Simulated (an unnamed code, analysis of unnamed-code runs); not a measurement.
# The substitutional impurity vanadium_Ca in CaC2 (C2/m) at charge −1, part 2 of 2

One charge state (−1) of a substitutional impurity in CaC2 (C2/m), run in a cell of 24 host atoms with 1 Ca taken out and 1 V put in.

unnamed code; plane-wave PAW DFT, PBEsol; relaxation and single points of a defect supercell at fixed charge in a uniform background.

So far: Starting point; Relaxation, PBEsol.

**3. Single point on the relaxed structure**

Level of this step: plane-wave PAW DFT, PBEsol; single point of a charged defect supercell on the structure relaxed with PBEsol (unnamed code).

The relaxed structure is kept and the sampling changed to a 2×2×2 shifted mesh. This run also reports how far each state near the gap is spread.

The sampling is now a 2×2×2 shifted mesh.

qm1.point/input.yaml reads:

```yaml
crystal:
  checkpoint: "../qm1.relax_smeared.run"
  host: checkpoint
total_charge: -1
basis:
  ecutwfc: 420
  xc_grid: 2
hamiltonian:
  xc: pbesol
kpoints:
  mp_grid: { grid: [2, 2, 2], shift: [0.5, 0.5, 0.5] }
scf:
  occupations: { method: fermi_dirac, width: 0.01 }
  max_iter: 60
output:
  forces: true
  eigenvalues: true
  charged_corrections:
    epsilon: [[4.32, 0.0, -0.05], [0.0, 3.7, 0.0], [-0.05, 0.0, 4.23]]
    static_epsilon: [[8.89, 0.0, 0.78], [0.0, 9.15, 0.0], [0.78, 0.0, 9.66]]
    defect_position: [0.477047, 0.276335, 0.522953]
  eigenstates: { localisation: true }
  populations: true
  band_densities: [{ bands: [v1, v1] }, { bands: [c1, c1] }]
  write_density: true
  write_potential: true
  volumetric_format: npy
  elf: true
checkpoint:
  read: "../qm1.relax_smeared.run"
  write: "../qm1.point.run"
  compress: false
  write_wavefunctions: false
  write_every: 100000
```

The run is started by

```
dft run input.yaml --threads 4 --pin off --max-ram 7536MiB --backend cpu --events-out ev --progress --plain --runs-dir out
```

Numbers of over 12 decimals in the logs are rounded to 6 here.

Output:

```text
[...]
crystal.checkpoint: the structure is that of <dir>, a `relax` run, at its step 12: its result, under pbesol at a charge of -1 e; 24 atoms read, 0 with a starting moment; crystal.structure_sha256 for this input is
[...]
Crystal: 24 atoms, lattice volume = 375.507 Å³
Basis set: ecut = 420 eV, 7349 PW (Γ), exchange–correlation on 120×120×108 points (8 copies of the dense FFT grid, shifted against one another)
Bands: 98, of which v1, the nominal top of the filled ones, is band 74 counted from 1 (73 counted from 0)
Symmetry: 1 space group operations
[...]
k-points: 4 of 8 (time reversal used)
[...]
Stability of the state it starts from, as read at its close in the unpolarized treatment: not read negative (Ritz values of 1 − χ₀K, real part plus size of imaginary part, from 1.1 to 1.6, by its mixing steps under no symmetry)
[...]
iter 1 solved again at ethr=2.46e-3 eV; its pass at ethr=3.10e-3 eV (dr2=3.64e0 eV) is discarded
[...]
SCF iter   9: F=-19377.314332 eV  HF=-19377.314332 eV  |F-HF|=1.90e-9  |Δ(HF+E_count)|=   6.22e-8  Δρ=5.23e-6  dr2=7.89e-8  ethr=6.76e-11  ⟨swp⟩=18.2  Hψ=3536  notcnv=0
SCF 1 converged in 9 iterations: F = -19377.314332 eV  dr2 = 7.89e-8
[...]
SCF converged after 9 iterations
Free energy (F): -19377.314332 eV
[...]
Internal energy: -19377.312674 eV  (E = F + TS)
E sigma→0 (E₀):  -19377.313503 eV
Entropy (-TS):   -0.001658 eV (-0.069 meV/atom)
Fermi energy:    6.894845 eV
[...]
--- Forces (eV/Å), atoms counted from 1 ---
  atom   1  Ca    -0.14641551     0.10740234     0.18224630
  atom   2  V     -0.49977075    -0.00890800     0.07573130
  [... 6 atoms left out ...]
  atom   9  C      0.25825963     0.30654491     0.30956686
  atom  10  C      0.10380202     0.01264892     0.01153270
  [... 1 atom left out ...]
  atom  12  C      0.23940839    -0.26686631     0.29555936
  [... 1 atom left out ...]
  atom  14  C     -0.08246133    -0.00798197    -0.17126839
  [... 2 atoms left out ...]
  atom  17  C     -0.02150046    -0.13397253     0.38902342
  [... 2 atoms left out ...]
  atom  20  C     -0.10099419     0.13235222     0.37234357
  atom  21  C      0.16290844     0.08301815    -0.38168721
  [... 1 atom left out ...]
  atom  23  C      0.38311459     0.00243393    -0.21469165
  atom  24  C      0.24789037    -0.06030194    -0.31004735
  max |Σ_I F_I| component: 5.78e-5 eV/Å
[...]
F Makov-Payne    = n/a  (the rows are of the electrons' constant alone; dft place-levels tells what screens the charge)
[...]
--- Band table (eV) ---
[...]
[... further k-points left out ...]
--- Löwdin populations: 24 sites ---
  site symbol       q [e]
     0     Ca      8.3836
     1      V     12.1817
  [... 6 atoms left out ...]
     8      C      4.4684
     9      C      4.6956
  [... 1 atom left out ...]
    11      C      4.4637
  [... 1 atom left out ...]
    13      C      4.6746
  [... 2 atoms left out ...]
    16      C      4.7141
  [... 2 atoms left out ...]
    19      C      4.7161
    20      C      4.6852
  [... 1 atom left out ...]
    22      C      4.4822
    23      C      4.6885
  spilling = 0.014044 (of n_electrons = 148.000000)
--- Band densities, each state counted as filled ---
  window                                       electrons  max residual (eV)  cut levels
  bands: [v1, v1]                               2.000000             1.9e-9           0
  bands: [c1, c1]                               2.000000             8.9e-6           0
```

Run time: 9.1 s. Hardware: 4 threads of AMD EPYC 7R43, shared host; peak memory 1 GiB.

Reading the cycles: dr2 is the Hartree energy of the density residual (eV), the measure of convergence; HF is the Harris–Foulkes estimate of the energy, which meets the free energy F at convergence.

Under PBEsol at a 2×2×2 shifted mesh the largest force component on this structure is 0.50 eV/Å, so it isn't at rest in these settings.

From eigenstates.tsv, first k-point; energies on the run's zero. The participation number counts the atoms that a state is spread over, of 24; bands count from 0.

```
spin  band  energy (eV)  occupation  participation  largest share on  share
both    68        4.205        2.00           16.8                C9   0.10
both    69        4.275        2.00           10.0               C14   0.21
both    70        4.398        2.00           10.6               C20   0.16
both    71        4.592        2.00           10.8               C10   0.15
both    72        6.133        2.00            8.6                V2   0.28
both    73        6.528        2.00            5.9                V2   0.37
both    74        6.931        0.05            3.3                V2   0.53
both    75        7.225        0.00           14.8                V2   0.11
both    76        7.789        0.00           12.2                V2   0.21
both    77        8.161        0.00            8.9                V2   0.29
both    78        8.448        0.00           12.8                V2   0.17
```

Under PBEsol at the first k-point of a 2×2×2 shifted mesh, the highest filled state is spread over 6 of 24 atoms, and the lowest empty one, 0.40 eV above it, is spread over 3 of 24 atoms.

Valence electrons by atom (Löwdin), nearest atoms first, with the excess over far atoms of the same element, which can also hold differences between inequivalent host sites (the log counts sites from 0):

```
atom  distance from the centre (Å)  electrons  excess
  V2                          0.43     12.182       -
 C12                          2.01      4.464  -0.310
  C9                          2.03      4.468  -0.305
 C24                          2.29      4.688  -0.085
 C21                          2.31      4.685  -0.089
 C23                          2.37      4.482  -0.292
 C20                          2.58      4.716  -0.058
 C17                          2.60      4.714  -0.060
```

Smooth density of the highest filled band in the ac plane at fractional y = 0.276, through the centre, with atoms of Ca and V and C within 0.45 Å of it.

Ten steps, logarithmic in the rise over the least value, from '0' (0.00 Å⁻³) to '9' (0.79 Å⁻³), each cell a mean:
```
00000000000000000000000
00000000000000110000000
00000110000001111000000
00000110000001232000000
00000010000001232000000
00000110000001210011100
00000110000112100132110
00000000001232101222110
00000000002453011101100
00000000125884222100000
00000000247998532100000
00000001235897532100000
00000001110563121100000
00000001001342011000000
00000000001221111000000
00011100101111110122110
00012100000000001243210
00001221000000012453210
00000211000000013432100
00000110000000012321000
00000000010000111110000
00000000010000111100000
```
Columns run along a (8.3 Å), rows up along c (8.0 Å). Atoms in or near the plane, at fractional coordinates: Ca at (0.48, 0.02), V at (0.51, 0.49), Ca at (0.02, 0.48), Ca at (0.01, 0.99), C at (0.32, 0.32), C at (0.23, 0.77), C at (0.24, 0.24), C at (0.79, 0.21), C at (0.78, 0.67), C at (0.68, 0.32), C at (0.66, 0.77).

Smooth density of the lowest empty band in the ac plane at fractional y = 0.276, through the centre, with atoms of Ca and V and C within 0.45 Å of it.

Values in units of 1e-1 Å⁻³, 12 rows by 16 columns, each cell a mean:
```
0.0 0.0 0.0 0.0 0.0 0.0 0.0 0.0 0.0 0.0 0.0 0.0 0.0 0.0 0.0 0.0
0.0 0.0 0.0 0.0 0.0 0.0 0.0 0.0 0.0 0.0 0.0 0.0 0.0 0.0 0.0 0.0
0.0 0.0 0.0 0.0 0.0 0.0 0.0 0.0 0.0 0.0 0.1 0.1 0.1 0.0 0.0 0.0
0.0 0.0 0.0 0.0 0.0 0.0 0.0 0.0 0.0 0.0 0.0 0.1 0.3 0.1 0.0 0.0
0.0 0.0 0.0 0.0 0.0 0.0 0.0 0.0 0.1 0.1 0.0 0.0 0.1 0.0 0.0 0.0
0.0 0.0 0.0 0.0 0.0 0.0 0.0 1.1 7.4 2.3 0.0 0.0 0.0 0.0 0.0 0.0
0.0 0.0 0.0 0.0 0.0 0.0 0.1 2.2 5.3 0.5 0.0 0.0 0.0 0.0 0.0 0.0
0.0 0.0 0.0 0.0 0.0 0.1 0.0 0.1 0.1 0.0 0.0 0.0 0.0 0.0 0.0 0.0
0.0 0.0 0.1 0.2 0.1 0.0 0.0 0.0 0.0 0.0 0.0 0.0 0.0 0.0 0.0 0.0
0.0 0.0 0.2 0.6 0.2 0.0 0.0 0.0 0.0 0.0 0.0 0.0 0.0 0.0 0.0 0.0
0.0 0.0 0.1 0.1 0.0 0.0 0.0 0.0 0.0 0.0 0.0 0.0 0.0 0.0 0.0 0.0
0.0 0.0 0.0 0.0 0.0 0.0 0.0 0.0 0.0 0.0 0.0 0.0 0.0 0.0 0.0 0.0
```
Columns run along a (8.3 Å), rows up along c (8.0 Å). Atoms in or near the plane, at fractional coordinates: Ca at (0.48, 0.02), V at (0.51, 0.49), Ca at (0.02, 0.48), Ca at (0.01, 0.99), C at (0.32, 0.32), C at (0.23, 0.77), C at (0.24, 0.24), C at (0.79, 0.21), C at (0.78, 0.67), C at (0.68, 0.32), C at (0.66, 0.77).

Valence density in the ac plane at fractional y = 0.276, through the centre, with atoms of Ca and V and C within 0.45 Å of it. It is the smooth field of the valence electrons, not physical close to the nuclei.

Ten steps, logarithmic in the rise over the least value, from '0' (0 e/Å³) to '9' (13 e/Å³), each cell a mean:
```
86300001257763100000368
75211221134432110000357
43112343211112221000134
11124554210023443210011
00235654210124554321000
01245654200124555542100
01245542100123456554210
01233321000123345554210
00122210001443234554210
32111000015786323332223
64200000136998521111246
75300011236897421101367
75200123334665433211367
53111345543233454321245
21113455542123555431112
00134566532113456543100
00235565421012356654210
00245553210001235554310
00134432112221124554310
11122221135642112343212
53111100257864101222235
75200000368874100001367
```
Columns run along a (8.3 Å), rows up along c (8.0 Å). Atoms in or near the plane, at fractional coordinates: Ca at (0.48, 0.02), V at (0.51, 0.49), Ca at (0.02, 0.48), Ca at (0.01, 0.99), C at (0.32, 0.32), C at (0.23, 0.77), C at (0.24, 0.24), C at (0.79, 0.21), C at (0.78, 0.67), C at (0.68, 0.32), C at (0.66, 0.77).

**4. What came out**

```json
{
  "charge": "−1",
  "total moment": "none, the run has no spin polarisation",
  "energy over the lowest state of this charge, uncorrected": "0.92 eV",
  "energy gained in the first finished relaxation of this state as set up": "4.53 eV, from the randomly displaced start",
  "largest displacement from the ideal sites": "0.63 Å",
  "neighbours of V2": "C 1.99, C 2.14, C 2.14, C 2.28, C 2.28, C 2.36, C 2.36 Å",
  "move of V2 off its site": "0.44 Å",
  "highest filled state at the first k-point": "spread over 6 of 24 atoms",
  "lowest empty state at the first k-point": "0.40 eV above it, spread over 3 of 24 atoms"
}
```

**Reading.** At charge −1 the cell relaxes by 4.53 eV from its start (a figure that depends in part on that start) in its first finished relaxation; after the last one (PBEsol) atoms stand up to 0.63 Å from the ideal sites; at the first k-point the highest filled state is spread over 6 of 24 atoms and the lowest empty one lies 0.40 eV above it. Another run of this charge, with another spin or start, lies 0.92 eV lower under PBEsol at a 2×2×2 shifted mesh, so this is not the ground state. The energy fell by 4.528 eV from the randomly displaced start; against the sites as typed, C12 ends farthest off, by 0.63 Å, once the mean shift is taken out. Limits: the images are only 7.6 Å apart; PBEsol makes the gap too small and tends to spread out bound carriers; force components of up to 0.50 eV/Å remain in a run at the final settings.

[Logs are printed without paths, hosts, clocks, repeated set-up lines and the standing remarks that a program may print on its own settings, such as how far it seeks lower states.]

[Hosts, paths, dates, database ids (printed as entryN), source tags and the programs' standing remarks are cut or masked in the printed files.]

[A defect's name tells the site on which it was built; relaxed atoms can leave that site.]

[For some hosts the program warned that the k-mesh of the response run may be too coarse for force constants and the static dielectric constant; such warnings are not shown here.]
